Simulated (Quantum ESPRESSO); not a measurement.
# Monolayer T-MgBr2: surface electronic structure, part 4 of 7

Wanted: the bands by layer, the work function or ionisation potential, and valence spectra of monolayer T-MgBr2.

Quantum ESPRESSO 7.5; DFT, PBEsol, plane waves, ultrasoft GBRV pseudopotentials, scalar-relativistic.

So far, gap on the k-mesh (eV): step 2 (the crystal that the slab is cut from) 4.12.

### 6. Projected DOS and spectra

projwfc.x splits the states by atom and shell, which the spectra need, since each shell has its own cross section.

File projwfc.in:

```
&projwfc
  prefix = 'pes'
  outdir = './tmp'
  filpdos = 'pes'
  ngauss = 0
  degauss = 0.00882
  DeltaE = 0.05
  Emin = -30.89
  Emax = 11.11
/
```

The run is started by

```
$ OMP_NUM_THREADS=1 mpirun -n 8 projwfc.x -in projwfc.in > projwfc.out
```

The program printed:

```text
[banner, memory and clock lines left out]
Program PROJWFC v.7.5 starts

          URL

     ./tmp/pes.save/

     IMPORTANT: XC functional enforced from input :
     Exchange-correlation= PBESOL
                           (   1   4  10   8   0   0   0)
     Any further DFT definition will be discarded
     Please, verify this is what you really want

     negative rho (up, down):  7.984E-05 0.000E+00

     Gaussian broadening (read from input): ngauss,degauss=   0    0.008820

     Calling projwave ....
     one sub-group per band group will be used

     linear algebra parallelized on   4 procs

  Problem Sizes
  natomwfc =           13
  nx       =            7
  nbnd     =           20
  nkstot   =           19
  npwx     =          850
  nkb      =           55

     Atomic states used for projection
     (read from pseudopotential files):

     state #   1: atom   1 (Br ), wfc  1 (l=0 m= 1)
     state #   2: atom   1 (Br ), wfc  2 (l=1 m= 1)
     state #   3: atom   1 (Br ), wfc  2 (l=1 m= 2)
     state #   4: atom   1 (Br ), wfc  2 (l=1 m= 3)
     state #   5: atom   2 (Mg ), wfc  1 (l=0 m= 1)
     state #   6: atom   2 (Mg ), wfc  2 (l=1 m= 1)
     state #   7: atom   2 (Mg ), wfc  2 (l=1 m= 2)
     state #   8: atom   2 (Mg ), wfc  2 (l=1 m= 3)
     state #   9: atom   2 (Mg ), wfc  3 (l=0 m= 1)
     state #  10: atom   3 (Br ), wfc  1 (l=0 m= 1)
     state #  11: atom   3 (Br ), wfc  2 (l=1 m= 1)
     state #  12: atom   3 (Br ), wfc  2 (l=1 m= 2)
     state #  13: atom   3 (Br ), wfc  2 (l=1 m= 3)

 k =   0.0000000000  0.0000000000  0.0000000000
==== e(   1) =   -77.61946 eV ====
     psi = 0.996*[#   5]+0.001*[#   2]+0.001*[#  11]
    |psi|^2 = 1.000
==== e(   2) =   -44.57675 eV ====
     psi = 0.500*[#   7]+0.500*[#   8]
    |psi|^2 = 1.000
==== e(   3) =   -44.57675 eV ====
     psi = 0.500*[#   7]+0.500*[#   8]
    |psi|^2 = 1.000
==== e(   4) =   -44.57644 eV ====
     psi = 1.000*[#   6]
    |psi|^2 = 1.000
==== e(   5) =   -17.60005 eV ====
     psi = 0.384*[#   1]+0.384*[#  10]+0.228*[#   9]+0.002*[#   2]+0.002*[#  11]

    |psi|^2 = 1.000
==== e(   6) =   -17.06042 eV ====
     psi = 0.498*[#   1]+0.498*[#  10]
    |psi|^2 = 0.997
==== e(   7) =    -6.88213 eV ====
     psi = 0.402*[#   2]+0.402*[#  11]+0.121*[#   9]+0.033*[#   1]+0.033*[#  10]
          +0.003*[#   5]
    |psi|^2 = 0.992
==== e(   8) =    -4.45245 eV ====
     psi = 0.498*[#   2]+0.498*[#  11]
    |psi|^2 = 0.997
==== e(   9) =    -4.16943 eV ====
     psi = 0.247*[#   3]+0.247*[#   4]+0.247*[#  12]+0.247*[#  13]
    |psi|^2 = 0.987
==== e(  10) =    -4.16943 eV ====
     psi = 0.247*[#   3]+0.247*[#   4]+0.247*[#  12]+0.247*[#  13]
    |psi|^2 = 0.987
==== e(  11) =    -3.83785 eV ====
     psi = 0.247*[#   3]+0.247*[#   4]+0.247*[#  12]+0.247*[#  13]
    |psi|^2 = 0.989
==== e(  12) =    -3.83785 eV ====
     psi = 0.247*[#   3]+0.247*[#   4]+0.247*[#  12]+0.247*[#  13]
    |psi|^2 = 0.989
==== e(  13) =     1.03198 eV ====
     psi = 0.593*[#   9]+0.079*[#   2]+0.079*[#  11]+0.076*[#   1]+0.076*[#  10]

    |psi|^2 = 0.904
==== e(  14) =     2.13717 eV ====
     psi = 0.001*[#   1]+0.001*[#  10]
    |psi|^2 = 0.002
==== e(  15) =     3.17490 eV ====
     psi = 0.021*[#   9]+0.003*[#   1]+0.003*[#  10]+0.002*[#   2]+0.002*[#  11]

    |psi|^2 = 0.029
==== e(  16) =     3.26613 eV ====

    |psi|^2 = 0.000
[...]
psi = 0.011*[#   9]+0.002*[#   1]+0.002*[#  10]
[...]
psi = 0.002*[#   3]+0.002*[#   4]+0.002*[#  12]+0.002*[#  13]
[...]
psi = 0.002*[#   3]+0.002*[#   4]+0.002*[#  12]+0.002*[#  13]
[...]
k =   0.0000000000  0.0962250448  0.0000000000
[...]
psi = 0.997*[#   5]+0.001*[#   2]+0.001*[#  11]
[...]
psi = 0.500*[#   7]+0.500*[#   8]
[...]
psi = 0.500*[#   7]+0.500*[#   8]
[...]
psi = 0.999*[#   6]
[...]
psi = 0.388*[#   1]+0.388*[#  10]+0.218*[#   9]+0.002*[#   2]+0.002*[#  11]

[...]
psi = 0.498*[#   1]+0.498*[#  10]
[...]
psi = 0.396*[#   2]+0.396*[#  11]+0.126*[#   9]+0.033*[#   1]+0.033*[#  10]
          +0.002*[#   5]+0.001*[#   3]+0.001*[#   4]+0.001*[#  12]+0.001*[#  13]

[...]
psi = 0.260*[#   2]+0.260*[#  11]+0.117*[#   3]+0.117*[#   4]+0.117*[#  12]
          +0.117*[#  13]
[...]
psi = 0.233*[#   2]+0.233*[#  11]+0.129*[#   3]+0.129*[#   4]+0.129*[#  12]
          +0.129*[#  13]+0.002*[#   9]
[...]
psi = 0.246*[#   3]+0.246*[#   4]+0.246*[#  12]+0.246*[#  13]
[...]
psi = 0.235*[#   3]+0.235*[#   4]+0.235*[#  12]+0.235*[#  13]+0.016*[#   2]
          +0.016*[#  11]+0.012*[#   9]+0.003*[#   1]+0.003*[#  10]
[...]
psi = 0.247*[#   3]+0.247*[#   4]+0.247*[#  12]+0.247*[#  13]
[...]
psi = 0.578*[#   9]+0.073*[#   2]+0.073*[#  11]+0.068*[#   1]+0.068*[#  10]
          +0.008*[#   3]+0.008*[#   4]+0.008*[#  12]+0.008*[#  13]
[...]
psi = 0.001*[#   3]+0.001*[#   4]+0.001*[#  12]+0.001*[#  13]
[...]
psi = 0.027*[#   9]+0.003*[#   1]+0.003*[#  10]+0.002*[#   2]+0.002*[#  11]

[...]
psi = 0.012*[#   9]+0.002*[#   1]+0.002*[#  10]+0.001*[#   3]+0.001*[#   4]
          +0.001*[#  12]+0.001*[#  13]
[...]
psi = 0.002*[#   3]+0.002*[#   4]+0.002*[#  12]+0.002*[#  13]+0.001*[#   9]

[...]
psi = 0.003*[#   3]+0.003*[#   4]+0.003*[#  12]+0.003*[#  13]
[...]
k =   0.0000000000  0.1924500896  0.0000000000
[...]
psi = 0.997*[#   5]+0.001*[#   2]+0.001*[#  11]
[...]
psi = 0.499*[#   7]+0.499*[#   8]
[...]
psi = 0.500*[#   7]+0.500*[#   8]
[...]
psi = 0.999*[#   6]
[...]
psi = 0.402*[#   1]+0.402*[#  10]+0.188*[#   9]+0.002*[#   2]+0.002*[#  11]

[...]
psi = 0.497*[#   1]+0.497*[#  10]
[...]
psi = 0.371*[#   2]+0.371*[#  11]+0.142*[#   9]+0.033*[#   1]+0.033*[#  10]
          +0.010*[#   3]+0.010*[#   4]+0.010*[#  12]+0.010*[#  13]+0.002*[#   5]

[...]
psi = 0.200*[#   3]+0.200*[#   4]+0.200*[#  12]+0.200*[#  13]+0.083*[#   2]
          +0.083*[#  11]+0.006*[#   9]+0.002*[#   1]+0.002*[#  10]
[...]
+0.060*[#  11]+0.022*[#   9]+0.005*[#   1]+0.005*[#  10]
[...]
+0.002*[#  12]+0.002*[#  13]
[...]
+0.002*[#   2]+0.002*[#  11]
[...]
k =   0.0833333333  0.4330127016  0.0000000000
[...]
psi = 0.496*[#   1]+0.496*[#  10]+0.005*[#   9]
[...]
+0.064*[#   2]+0.064*[#  11]+0.015*[#   1]+0.015*[#  10]+0.002*[#   5]

[...]
+0.014*[#   2]+0.014*[#  11]+0.011*[#   1]+0.011*[#  10]+0.002*[#   5]

[...]
+0.002*[#   3]+0.002*[#   4]+0.002*[#  12]+0.002*[#  13]
[...]
+0.005*[#  12]+0.005*[#  13]+0.001*[#   1]+0.001*[#  10]
[...]
k =   0.0833333333  0.5292377464  0.0000000000
[...]
psi = 0.490*[#   1]+0.490*[#  10]+0.018*[#   9]
[...]
+0.032*[#   2]+0.032*[#  11]+0.005*[#   1]+0.005*[#  10]+0.001*[#   5]

[...]
+0.098*[#  11]+0.003*[#   1]+0.003*[#  10]
[...]
k =   0.1666666667  0.2886751344  0.0000000000
[...]
psi = 0.499*[#   7]+0.499*[#   8]+0.001*[#   6]
[...]
+0.001*[#   3]+0.001*[#   4]+0.001*[#  12]+0.001*[#  13]
[...]
+0.052*[#  11]+0.001*[#   1]+0.001*[#  10]
[...]
+0.002*[#  12]+0.002*[#  13]+0.001*[#   1]+0.001*[#  10]
[...]
psi = 0.016*[#   9]+0.004*[#   2]+0.004*[#  11]
[...]
psi = 0.003*[#   2]+0.003*[#  11]+0.002*[#   9]
[...]
k =   0.1666666667  0.3849001792  0.0000000000
[...]
+0.001*[#   3]+0.001*[#   4]+0.001*[#  12]+0.001*[#  13]
[...]
+0.004*[#  12]+0.004*[#  13]+0.002*[#   1]+0.002*[#  10]
[...]
+0.003*[#  12]+0.003*[#  13]+0.002*[#   1]+0.002*[#  10]
[...]
k =   0.1666666667  0.4811252240  0.0000000000
[...]
psi = 0.996*[#   5]
[...]
psi = 0.999*[#   6]
[...]
psi = 0.496*[#   1]+0.496*[#  10]+0.005*[#   9]
[...]
+0.043*[#   2]+0.043*[#  11]+0.009*[#   1]+0.009*[#  10]+0.001*[#   5]

[...]
+0.095*[#  11]+0.002*[#   1]+0.002*[#  10]
[...]
+0.155*[#  13]+0.004*[#   9]+0.001*[#   1]+0.001*[#  10]
[...]
+0.011*[#   2]+0.011*[#  11]+0.006*[#   1]+0.006*[#  10]+0.002*[#   5]

[...]
k =   0.1666666667  0.5773502688  0.0000000000
[...]
psi = 0.996*[#   5]
[...]
psi = 0.999*[#   6]
[...]
psi = 0.491*[#   1]+0.491*[#  10]+0.014*[#   9]
[...]
+0.027*[#   2]+0.027*[#  11]+0.003*[#   1]+0.003*[#  10]+0.001*[#   5]

[...]
+0.102*[#  11]+0.002*[#   1]+0.002*[#  10]
[...]
+0.134*[#  13]+0.002*[#   1]+0.002*[#  10]
[...]
+0.050*[#  13]+0.003*[#   9]
[...]
+0.007*[#   2]+0.007*[#  11]+0.004*[#   1]+0.004*[#  10]+0.003*[#   5]

[...]
+0.003*[#  13]+0.002*[#   9]
[...]
k =   0.2500000000  0.4330127016  0.0000000000
[...]
psi = 0.996*[#   5]
[...]
psi = 0.499*[#   7]+0.499*[#   8]
[...]
psi = 0.999*[#   6]
[...]
psi = 0.498*[#   1]+0.498*[#  10]
[...]
+0.059*[#   2]+0.059*[#  11]+0.012*[#   1]+0.012*[#  10]+0.001*[#   5]

[...]
+0.150*[#  13]+0.016*[#   9]
[...]
+0.127*[#  13]+0.006*[#   9]
[...]
+0.012*[#   2]+0.012*[#  11]+0.006*[#   1]+0.006*[#  10]+0.002*[#   5]

[...]
+0.003*[#  12]+0.003*[#  13]
[...]
psi = 0.001*[#   3]+0.001*[#   4]+0.001*[#  12]+0.001*[#  13]
[...]
psi = 0.004*[#   3]+0.004*[#   4]+0.004*[#  12]+0.004*[#  13]
[...]
k =   0.2500000000  0.5292377464  0.0000000000
[...]
psi = 0.996*[#   5]+0.001*[#   9]
[...]
psi = 0.499*[#   7]+0.499*[#   8]
[...]
psi = 0.499*[#   7]+0.499*[#   8]
[...]
psi = 0.999*[#   6]
[...]
psi = 0.497*[#   1]+0.497*[#  10]+0.003*[#   9]
[...]
+0.025*[#   2]+0.025*[#  11]+0.003*[#   1]+0.003*[#  10]+0.001*[#   5]

[...]
+0.099*[#  11]+0.002*[#   1]+0.002*[#  10]
[...]
+0.102*[#  11]+0.024*[#   9]
[...]
+0.093*[#  13]+0.001*[#   9]
[...]
+0.055*[#  13]
[...]
+0.004*[#   2]+0.004*[#  11]+0.003*[#   5]+0.002*[#   1]+0.002*[#  10]

[...]
+0.004*[#  12]+0.004*[#  13]
[...]
+0.004*[#  13]
[...]
psi = 0.002*[#   3]+0.002*[#   4]+0.002*[#  12]+0.002*[#  13]
[...]
k =   0.3333333333  0.5773502688  0.0000000000
[...]
psi = 0.995*[#   5]+0.001*[#   9]
[...]
psi = 0.499*[#   7]+0.499*[#   8]
[...]
psi = 0.499*[#   7]+0.499*[#   8]
[...]
psi = 0.999*[#   6]
[...]
psi = 0.497*[#   1]+0.497*[#  10]+0.002*[#   2]+0.002*[#  11]
[...]
psi = 0.497*[#   1]+0.497*[#  10]+0.002*[#   2]+0.002*[#  11]
[...]
+0.001*[#   5]
[...]
psi = 0.181*[#   3]+0.181*[#   4]+0.181*[#  12]+0.181*[#  13]+0.120*[#   2]
          +0.120*[#  11]+0.002*[#   1]+0.002*[#  10]
[...]
psi = 0.181*[#   3]+0.181*[#   4]+0.181*[#  12]+0.181*[#  13]+0.120*[#   2]
          +0.120*[#  11]+0.002*[#   1]+0.002*[#  10]
[...]
psi = 0.244*[#   3]+0.244*[#   4]+0.244*[#  12]+0.244*[#  13]
[...]
psi = 0.368*[#   2]+0.368*[#  11]+0.064*[#   3]+0.064*[#   4]+0.064*[#  12]
          +0.064*[#  13]
[...]
psi = 0.368*[#   2]+0.368*[#  11]+0.064*[#   3]+0.064*[#   4]+0.064*[#  12]
          +0.064*[#  13]
[...]
==== e(  13) =     2.58624 eV ====
     psi = 0.592*[#   9]+0.056*[#   3]+0.056*[#   4]+0.056*[#  12]+0.056*[#  13]
          +0.003*[#   5]
    |psi|^2 = 0.818
==== e(  14) =     4.18925 eV ====
     psi = 0.008*[#   2]+0.008*[#  11]+0.004*[#   3]+0.004*[#   4]+0.004*[#  12]
          +0.004*[#  13]
    |psi|^2 = 0.031
==== e(  15) =     4.18925 eV ====
     psi = 0.008*[#   2]+0.008*[#  11]+0.004*[#   3]+0.004*[#   4]+0.004*[#  12]
          +0.004*[#  13]
    |psi|^2 = 0.031
==== e(  16) =     5.77841 eV ====
     psi = 0.115*[#   9]+0.007*[#   3]+0.007*[#   4]+0.007*[#  12]+0.007*[#  13]

    |psi|^2 = 0.145
==== e(  17) =     6.21036 eV ====

    |psi|^2 = 0.001
==== e(  18) =     6.21041 eV ====

    |psi|^2 = 0.001
==== e(  19) =     6.33128 eV ====
     psi = 0.001*[#   3]+0.001*[#   4]+0.001*[#  12]+0.001*[#  13]
    |psi|^2 = 0.005
==== e(  20) =     6.63450 eV ====
     psi = 0.005*[#   3]+0.005*[#   4]+0.005*[#  12]+0.005*[#  13]
    |psi|^2 = 0.019

Lowdin Charges:

     Atom #   1: total charge =   7.6057, s =  1.9477,
     Atom #   1: total charge =   7.6057, p =  5.6580, pz=  1.9014, px=  1.8783, py=  1.8783,
     Atom #   2: total charge =   8.5878, s =  2.5879,
     Atom #   2: total charge =   8.5878, p =  5.9999, pz=  2.0000, px=  2.0000, py=  2.0000,
     Atom #   3: total charge =   7.6057, s =  1.9477,
     Atom #   3: total charge =   7.6057, p =  5.6580, pz=  1.9014, px=  1.8783, py=  1.8783,
     Spilling Parameter:   0.0084
```

Run time: 0.9 s. Hardware: 8 MPI ranks of Arm Neoverse V2, shared host; 6.4 s of CPU time.

This step gave:

```
zero of energy                                 : valence-band maximum
gap from the DOS mesh                          : 4.87 eV
share of occupied states in no projected shell : 0.0122 of the occupied states in the window
```

The DOS has structure finer than the step of the table below, so its rows give means over 1 eV, whole bins alone (the curve runs from -15.5 to 8.77 eV). Peaks (eV: height): total -13.0: 9.28, -2.9: 4.91, -0.5: 9.06, 7.4: 5.36; Br 4p -2.9: 4, -1.3: 4.45, -0.5: 8.96; Br 4s -13.0: 9.16; Mg 3s -13.6: 0.276, -3.0: 0.675, 5.7: 0.825, 6.2: 1.44; Mg 3p* 7.0: 2.72, 7.4: 5.12, 8.1: 3.65, 8.6: 3.81.

* holds the states left over by the projection beside any projected weight of its own. Table of DOS by E, zero at the valence-band maximum; means over each step; values in states/eV/cell:

| E (eV) | total | Br 4p | Br 4s | Mg 3s | Mg 3p* |
| --- | --- | --- | --- | --- | --- |
| -15 | 0 | 0 | 0 | 0 | 0 |
| -14 | 0.429 | 0.00294 | 0.350 | 0.0769 | 5.8e-5 |
| -13 | 3.57 | 0.0176 | 3.45 | 0.0935 | 7.5e-4 |
| -12 | 0 | 0 | 0 | 0 | 0 |
| -11 | 0 | 0 | 0 | 0 | 0 |
| -10 | 0 | 0 | 0 | 0 | 0 |
| -9 | 0 | 0 | 0 | 0 | 0 |
| -8 | 0 | 0 | 0 | 0 | 0 |
| -7 | 0 | 0 | 0 | 0 | 0 |
| -6 | 0 | 0 | 0 | 0 | 0 |
| -5 | 0 | 0 | 0 | 0 | 0 |
| -4 | 0.0949 | 0.0731 | 0.00108 | 0.0202 | 5.4e-4 |
| -3 | 2.99 | 2.50 | 0.0792 | 0.373 | 0.0426 |
| -2 | 1.92 | 1.85 | 0.00316 | 0.0141 | 0.0560 |
| -1 | 4.91 | 4.81 | 0.00724 | 0.0152 | 0.0801 |
| 0 | 2.08 | 2.05 | 0.00126 | 0.00159 | 0.0203 |
| 1 | 0 | 0 | 0 | 0 | 0 |
| 2 | 0 | 0 | 0 | 0 | 0 |
| 3 | 0 | 0 | 0 | 0 | 0 |
| 4 | 0 | 0 | 0 | 1.8e-6 | 0 |
| 5 | 0.166 | 0.0292 | 0.0157 | 0.0947 | 0.0265 |
| 6 | 1.76 | 0.337 | 0.0609 | 0.914 | 0.451 |
| 7 | 2.87 | 0.0945 | 0.0128 | 0.170 | 2.59 |
| 8 | 3.10 | 0.0587 | 0.00404 | 0.0412 | 2.99 |

This run's widths, added to any smearing of the DOS itself: Gaussian 0.3 eV, Lorentzian 0.1 eV plus 0.05 an eV of depth. The intensity by binding energy, zero at the valence-band maximum; values in % of the maximum within 13 eV:

| binding energy (eV) | 21.2 eV | 60 eV | 1486.7 eV | 9251.7 eV |
| --- | --- | --- | --- | --- |
| -1.0 | 1.06 | 0.871 | 1.13 | 0.552 |
| -0.5 | 2.35 | 1.79 | 2.43 | 1.11 |
| 0.0 | 20.5 | 14.4 | 20.6 | 8.73 |
| 0.5 | 97.1 | 67.7 | 97.1 | 40.9 |
| 1.0 | 59.6 | 42.3 | 59.7 | 25.3 |
| 1.5 | 49.9 | 36.0 | 50.1 | 21.3 |
| 2.0 | 25.4 | 19.0 | 25.7 | 11.1 |
| 2.5 | 31.0 | 24.7 | 31.9 | 14.3 |
| 3.0 | 39.1 | 41.3 | 42.9 | 21.4 |
| 3.5 | 14.6 | 16.5 | 15.9 | 7.68 |
| 4.0 | 2.61 | 2.93 | 2.94 | 1.55 |
| 4.5 | 1.09 | 1.32 | 1.32 | 0.799 |
| 5.0 | 0.646 | 0.900 | 0.859 | 0.608 |
| 5.5 | 0.438 | 0.736 | 0.662 | 0.544 |
| 6.0 | 0.320 | 0.672 | 0.566 | 0.534 |
| 6.5 | 0.246 | 0.662 | 0.524 | 0.557 |
| 7.0 | 0.195 | 0.691 | 0.517 | 0.607 |
| 7.5 | 0.159 | 0.754 | 0.537 | 0.686 |
| 8.0 | 0.133 | 0.856 | 0.585 | 0.797 |
| 8.5 | 0.112 | 1.01 | 0.665 | 0.955 |
| 9.0 | 0.0966 | 1.22 | 0.789 | 1.18 |
| 9.5 | 0.0838 | 1.55 | 0.978 | 1.51 |
| 10.0 | 0.0735 | 2.05 | 1.27 | 2.01 |
| 10.5 | 0.0650 | 2.86 | 1.76 | 2.82 |
| 11.0 | 0.0579 | 4.32 | 2.64 | 4.28 |
| 11.5 | - | 7.32 | 4.45 | 7.27 |
| 12.0 | - | 15.0 | 9.13 | 15.0 |
| 12.5 | - | 42.5 | 25.8 | 42.5 |
| 13.0 | - | 103 | 62.5 | 103 |
| 13.5 | - | 73.4 | 43.9 | 72.0 |
| 14.0 | - | 28.3 | 16.8 | 27.4 |
| 14.5 | - | 11.4 | 6.77 | 11.1 |
| 15.0 | - | 5.93 | 3.55 | 5.80 |
| 15.5 | - | 3.64 | 2.19 | 3.57 |

Maxima picked by a test of local sharpness, so broad peaks and shoulders can be missing; peaks within 0.45 eV of a curve's cut are left out. Valence peaks, by row:

| photon energy (eV) | binding energy (eV) | height (% of the maximum within 13 eV) | main shell | its share (%) |
| --- | --- | --- | --- | --- |
| 21.2 | 2.852 | 41.43 | Br 4p | 99.5 |
| 21.2 | 1.302 | 55.37 | Br 4p | 99.96 |
| 21.2 | 0.5521 | 100 | Br 4p | 99.99 |
| 60 | 13.1 | 107 | Br 4s | 98 |
| 60 | 2.952 | 42.07 | Br 4p | 65.58 |
| 60 | 1.302 | 39.84 | Br 4p | 94.85 |
| 60 | 0.5521 | 69.76 | Br 4p | 97.87 |
| 1487 | 13.1 | 64.77 | Br 4s | 99.18 |
| 1487 | 2.902 | 44.95 | Br 4p | 91.27 |
| 1487 | 1.302 | 55.61 | Br 4p | 99.27 |
| 1487 | 0.5521 | 100 | Br 4p | 99.72 |
| 9252 | 13.1 | 106.6 | Br 4s | 99.75 |
| 9252 | 2.902 | 22.23 | Br 4p | 77.25 |
| 9252 | 0.5521 | 42.14 | Br 4p | 99.05 |

The intensity has structure finer than the step of the table below, so its rows give means over 1 eV, whole bins alone (the curve runs from -15.5 to 1.47 eV). Peaks (eV: height): Br K-beta valence -1.0: 100.0; Br K-beta valence, E along x -1.0: 97.9; Br K-beta valence, E along y -1.0: 97.9; Br K-beta valence, E along z -0.8: 105; Br L3-N1 -13.1: 100.0.

Shapes are the site's partial DOS without matrix elements, which overweights lines from ligand s bands. Intensity against emission energy less the core level's binding energy, zero at the valence-band maximum; means over each step; values in % of the unpolarised maximum:

| emission energy less the core level's binding energy (eV) | Br K-beta valence | Br K-beta valence, E along x | Br K-beta valence, E along y | Br K-beta valence, E along z | Br L3-N1 | Mg L2,3 |
| --- | --- | --- | --- | --- | --- | --- |
| -15 | 1.35 | 1.33 | 1.33 | 1.40 | 20.7 | 1.69 |
| -14 | 1.63 | 1.59 | 1.59 | 1.72 | 57.0 | 11.9 |
| -13 | 1.93 | 1.88 | 1.88 | 2.03 | 91.1 | 13.7 |
| -12 | 2.22 | 2.20 | 2.20 | 2.27 | 42.8 | 2.02 |
| -11 | 2.63 | 2.63 | 2.63 | 2.63 | 16.0 | 0.651 |
| -10 | 3.25 | 3.27 | 3.27 | 3.21 | 7.84 | 0.345 |
| -9 | 4.17 | 4.22 | 4.22 | 4.09 | 4.61 | 0.238 |
| -8 | 5.58 | 5.66 | 5.66 | 5.43 | 3.04 | 0.203 |
| -7 | 7.88 | 8.02 | 8.02 | 7.61 | 2.18 | 0.219 |
| -6 | 12.0 | 12.3 | 12.3 | 11.4 | 1.70 | 0.313 |
| -5 | 20.2 | 20.8 | 20.8 | 19.1 | 1.51 | 0.686 |
| -4 | 37.5 | 38.7 | 38.7 | 35.2 | 2.00 | 8.59 |
| -3 | 63.3 | 64.8 | 64.8 | 60.3 | 3.38 | 62.3 |
| -2 | 85.2 | 86.1 | 86.1 | 83.6 | 1.87 | 4.87 |
| -1 | 98.0 | 96.0 | 96.0 | 102 | 1.13 | 3.33 |
| 0 | 74.8 | 72.3 | 72.3 | 79.8 | 0.738 | 0.582 |

[end of part 4 of 7]

[Logs are printed without paths, hosts, clocks, repeated set-up lines and the standing remarks that a program may print on its own settings, such as how far it seeks lower states.]

[Hosts, paths, dates, database ids (printed as entryN), source tags and the programs' standing remarks are cut or masked in the printed files.]

[Maps of the electrostatic potential energy from the unnamed code leave out the sawtooth potential of an applied field or a dipole correction, so their vacuum need not be flat; work functions include it.]
